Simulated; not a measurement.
**Debugging a many-body input for BaZrS3 (Pnma)**

A first try at the G0W0 gap of BaZrS3 (Pnma), what the program said, and an input that works.

Calculated with an electronic-structure code; G0W0 on PBE, plane waves, PAW.

## Step 1: Starting point

The structure is orthorhombic, space group Pnma (No. 62). The conventional cell has a = 7.074 Å, b = 9.974 Å, c = 7.061 Å, α = 90.00°, β = 90.00°, γ = 90.00°. Nearest to Ba lie 10 S at 3.14 to 3.96 Å. Zr has 6 S at 2.54 to 2.56 Å nearest. Nearest to S lie 2 Zr at 2.54 Å and 4 Ba at 3.14 to 3.96 Å. S has 2 Zr at 2.55 to 2.56 Å and 3 Ba at 3.16 to 3.44 Å nearest. Farther neighbours and most contacts between anions are not listed.

Geometry: measured lattice cell, ions relaxed with PBE; the structure entry is the Materials Project's. The runs that relaxed it are not among those shown. Spin-orbit coupling is left out unless a step names it. The default PAW set here is soft_2. Its files were made with PBE.

## Step 2: First try

Contents of input.yaml:

```yaml
crystal:
  lattice:
    - [7.0735, 0.0, 0.0]
    - [0.0, 9.9736, 0.0]
    - [0.0, 0.0, 7.061]
  atoms:
    - { symbol: Ba, position: [0.047527492, 0.25, 0.0088383332] }
    - { symbol: Ba, position: [0.452472508, 0.75, 0.5088383332] }
    - { symbol: Ba, position: [0.547527492, 0.25, 0.4911616668] }
    - { symbol: Ba, position: [0.952472508, 0.75, 0.9911616668] }
    - { symbol: Zr, position: [0.0, 0.0, 0.5] }
    - { symbol: Zr, position: [0.5, 0.0, 0.0] }
    - { symbol: Zr, position: [0.5, 0.5, 0.0] }
    - { symbol: Zr, position: [0.0, 0.5, 0.5] }
    - { symbol: S, position: [0.9935015139, 0.25, 0.5670263302] }
    - { symbol: S, position: [0.5064984861, 0.75, 0.0670263302] }
    - { symbol: S, position: [0.4935015139, 0.25, 0.9329736698] }
    - { symbol: S, position: [0.0064984861, 0.75, 0.4329736698] }
    - { symbol: S, position: [0.2105109404, 0.9651747818, 0.7886965577] }
    - { symbol: S, position: [0.2894890596, 0.0348252182, 0.2886965577] }
    - { symbol: S, position: [0.7105109404, 0.5348252182, 0.7113034423] }
    - { symbol: S, position: [0.7894890596, 0.4651747818, 0.2113034423] }
    - { symbol: S, position: [0.7894890596, 0.0348252182, 0.2113034423] }
    - { symbol: S, position: [0.7105109404, 0.9651747818, 0.7113034423] }
    - { symbol: S, position: [0.2894890596, 0.4651747818, 0.2886965577] }
    - { symbol: S, position: [0.2105109404, 0.5348252182, 0.7886965577] }
kpoints:
  mp_grid: { grid: [2, 2, 2] }
hamiltonian:
  xc: pbe
scf:
  occupations: { method: fixed }
gw:
  n_empty_bands: 525
  ecut_chi: 60
  qp_bands: [v4, c4]
  qp_kpoints: [[0.137, 0.291, 0]]
  screening: { model: contour_deformation }
```

Command:

```
> dft run input.yaml --threads 8 --pin off --max-ram 55296MiB --backend cuda --events-out ev --progress --plain --runs-dir out --devices 1 --max-vram 24GiB
```

Numbers of over 12 decimals in the logs are rounded to 6 here.

What it wrote:

```text
Error: invalid value for `gw.qp_kpoints`: the listed point [0.137, 0.291, 0.0] is no point of the k-mesh [2, 2, 2] (kpoints.mp_grid); the nearest is [0.0, 0.5, 0.0]
```

Elapsed: 0.09 s, on 8 threads of AMD EPYC 7R13 (Zen 3), shared host; peak memory 0.12 GiB.

Q: What is the fault?

The program refused the input before any cycle.

The program's message: “Error: invalid value for `gw.qp_kpoints`: the listed point [0.137, 0.291, 0.0] is no point of the k-mesh [2, 2, 2] (kpoints.mp_grid); the nearest is [0.0, 0.5, 0.0]”

The fault: point off the mesh. Quasiparticle levels are computed on points of the mesh alone.

## Step 3: A better input

G0W0 replaces the xc potential by the self-energy, built once from these orbitals. Only a window of levels is corrected, while the sums run over the empty bands that the input names.

input.yaml, as its differences from that of step 2:

```diff
@@ -33,6 +33,6 @@
 gw:
-  n_empty_bands: 525
-  ecut_chi: 60
+  n_empty_bands: 1486
+  ecut_chi: 120.0
   qp_bands: [v4, c4]
-  qp_kpoints: [[0.137, 0.291, 0]]
+  qp_kpoints: band_edges
   screening: { model: contour_deformation }
```

What it wrote:

```text
GPUs: using 1 of 1 available (devices: 1).
[...]
device memory: the entry about to start is reckoned to put 12.1 GiB on a device that reports 78.6 GiB free (of which the cap on the GPU budget leaves the run 24.0 GiB)
GPU FFT provider: cuFFT
GPU libraries: cuBLAS 13.8.2, cuFFT 12.4.0, cuSOLVER 12.3.4
Crystal: 20 atoms, lattice volume = 498.141 Å³
Basis set: ecut = 420 eV, 9789 PW (Γ)
Bands: 100, of which v1, the nominal top of the filled ones, is band 80 counted from 1 (79 counted from 0)
Symmetry: 8 space group operations
[...]
k-points: 8
[...]
GPU buffer pool allocated for 165888 grid points (all kernels)
GPU transforms: local potential and band sums: pruned to the plane-wave sphere, on 48×72×48
[...]
SCF iter   1: F=—  HF=-51395.129647 eV  |F-HF|=—  |Δ(HF+E_count)|=         —  Δρ=1.25e-3  dr2=4.06e-3  ethr=1.77e-3  ⟨swp⟩=4.9  Hψ=2938  notcnv=0  defer=121
[...]
0    77      7.2108   -17.6759     2.2480   -14.9743  0.7112     6.7488     6.7572  root
     0    78      7.3064   -18.2004     2.1006   -15.6381  0.7225     6.8369     6.8447  root
     0    79      7.3770   -18.1590     2.0067   -15.7018  0.7248     6.9195     6.9265  root
     0    80      7.4284   -18.2766     2.0898   -15.7287  0.7229     6.9627     6.9704  root
     0    81      8.4138    -9.5654    -4.4385   -14.3668  0.7418     8.7808     8.7768  root
     0    82      8.4715   -10.0322    -4.3072   -14.6806  0.7370     8.8161     8.8126  root
     0    83      8.5507    -9.5865    -4.5964   -14.5517  0.7355     8.9241     8.9195  root
     0    84      8.6703    -9.8378    -4.6816   -14.9120  0.7335     9.0682     9.0629  root
[...]
7    81      9.5439   -10.6100    -4.6965   -15.6802  0.7219     9.9238     9.9175  root
     7    82      9.5439   -10.6100    -4.6965   -15.6802  0.7219     9.9238     9.9175  root
     7    83      9.5439   -10.6100    -4.6965   -15.6802  0.7219     9.9238     9.9175  root
     7    84      9.5439   -10.6100    -4.6965   -15.6802  0.7219     9.9238     9.9175  root
[key lines of the parts left out:]
SCF converged after 6 iterations
Free energy (F): -51395.133111 eV
Fermi energy:    7.428404 eV
```

Wall time 30 s (1 × NVIDIA H100 80GB HBM3 with 8 threads); peak memory 6.4 GiB; 83 s of CPU time.

Reading the cycles: dr2 is the Hartree energy of the density residual (eV), the measure of convergence; HF is the Harris–Foulkes estimate of the energy, which meets the free energy F at convergence.

This step gave:

* bands summed: 1566
* RPA ε∞ on this mesh (eigenvalues): 11.54, 12.59, 14.50
* plane waves in the screening matrix: 1465
* q-points in the mesh: 8
* G0W0 gap on the mesh: 1.806 eV
* k of the valence top: 0, 0, 0
* k of the conduction bottom: 0, 0, 0
* starting gap on the mesh: 0.9854 eV
* Z at the valence top: 0.7229
* Z at the conduction bottom: 0.7418
* least direct G0W0 gap on the computed points: 1.806 eV

The gap on the mesh goes from 0.99 eV to 1.81 eV, a correction of +0.82 eV. Between the two edge states, bare exchange in place of the xc potential would open the gap by 7.35 eV, and correlation takes back 6.53 eV.

## Step 4: Results

| Quantity | Value |
| --- | --- |
| first try | refused after 0.09 s |
| better run | G0W0 gap on the mesh 1.81 eV (2×2×2 mesh, 1486 empty bands, screening to 120 eV) |

The second run differs in: empty bands, screening cutoff (eV) and points asked. Bands and cutoff are finite, so the gap is not at the basis limit. The miss can reach some tenths of an eV and take either sign; the mesh is an error of its own. The 2×2×2 mesh is coarse for this cell (its supercell is 14 Å along the shortest edge). The RPA ε∞ on it, from the PBE start, is 11.54, 12.59 and 14.50; such meshes misread the long-range screening, most where the gap is narrow. The many-body steps are scalar-relativistic: spin-orbit coupling is not in them.

[Paths, hosts, dates, memory and timing lines, banners, echoed tables and standing remarks are left out of the program output.]

[Logs are printed without paths, hosts, clocks, repeated set-up lines and the standing remarks that a program may print on its own settings, such as how far it seeks lower states.]

[Runs of the session that timed out or met a known fault of the program may be left out.]

[Cells called generated may have been cut or substituted from an entry of the Crystallography Open Database or the Materials Project.]

[Hosts, paths, dates, database ids (printed as entryN), source tags and the programs' standing remarks are cut or masked in the printed files.]
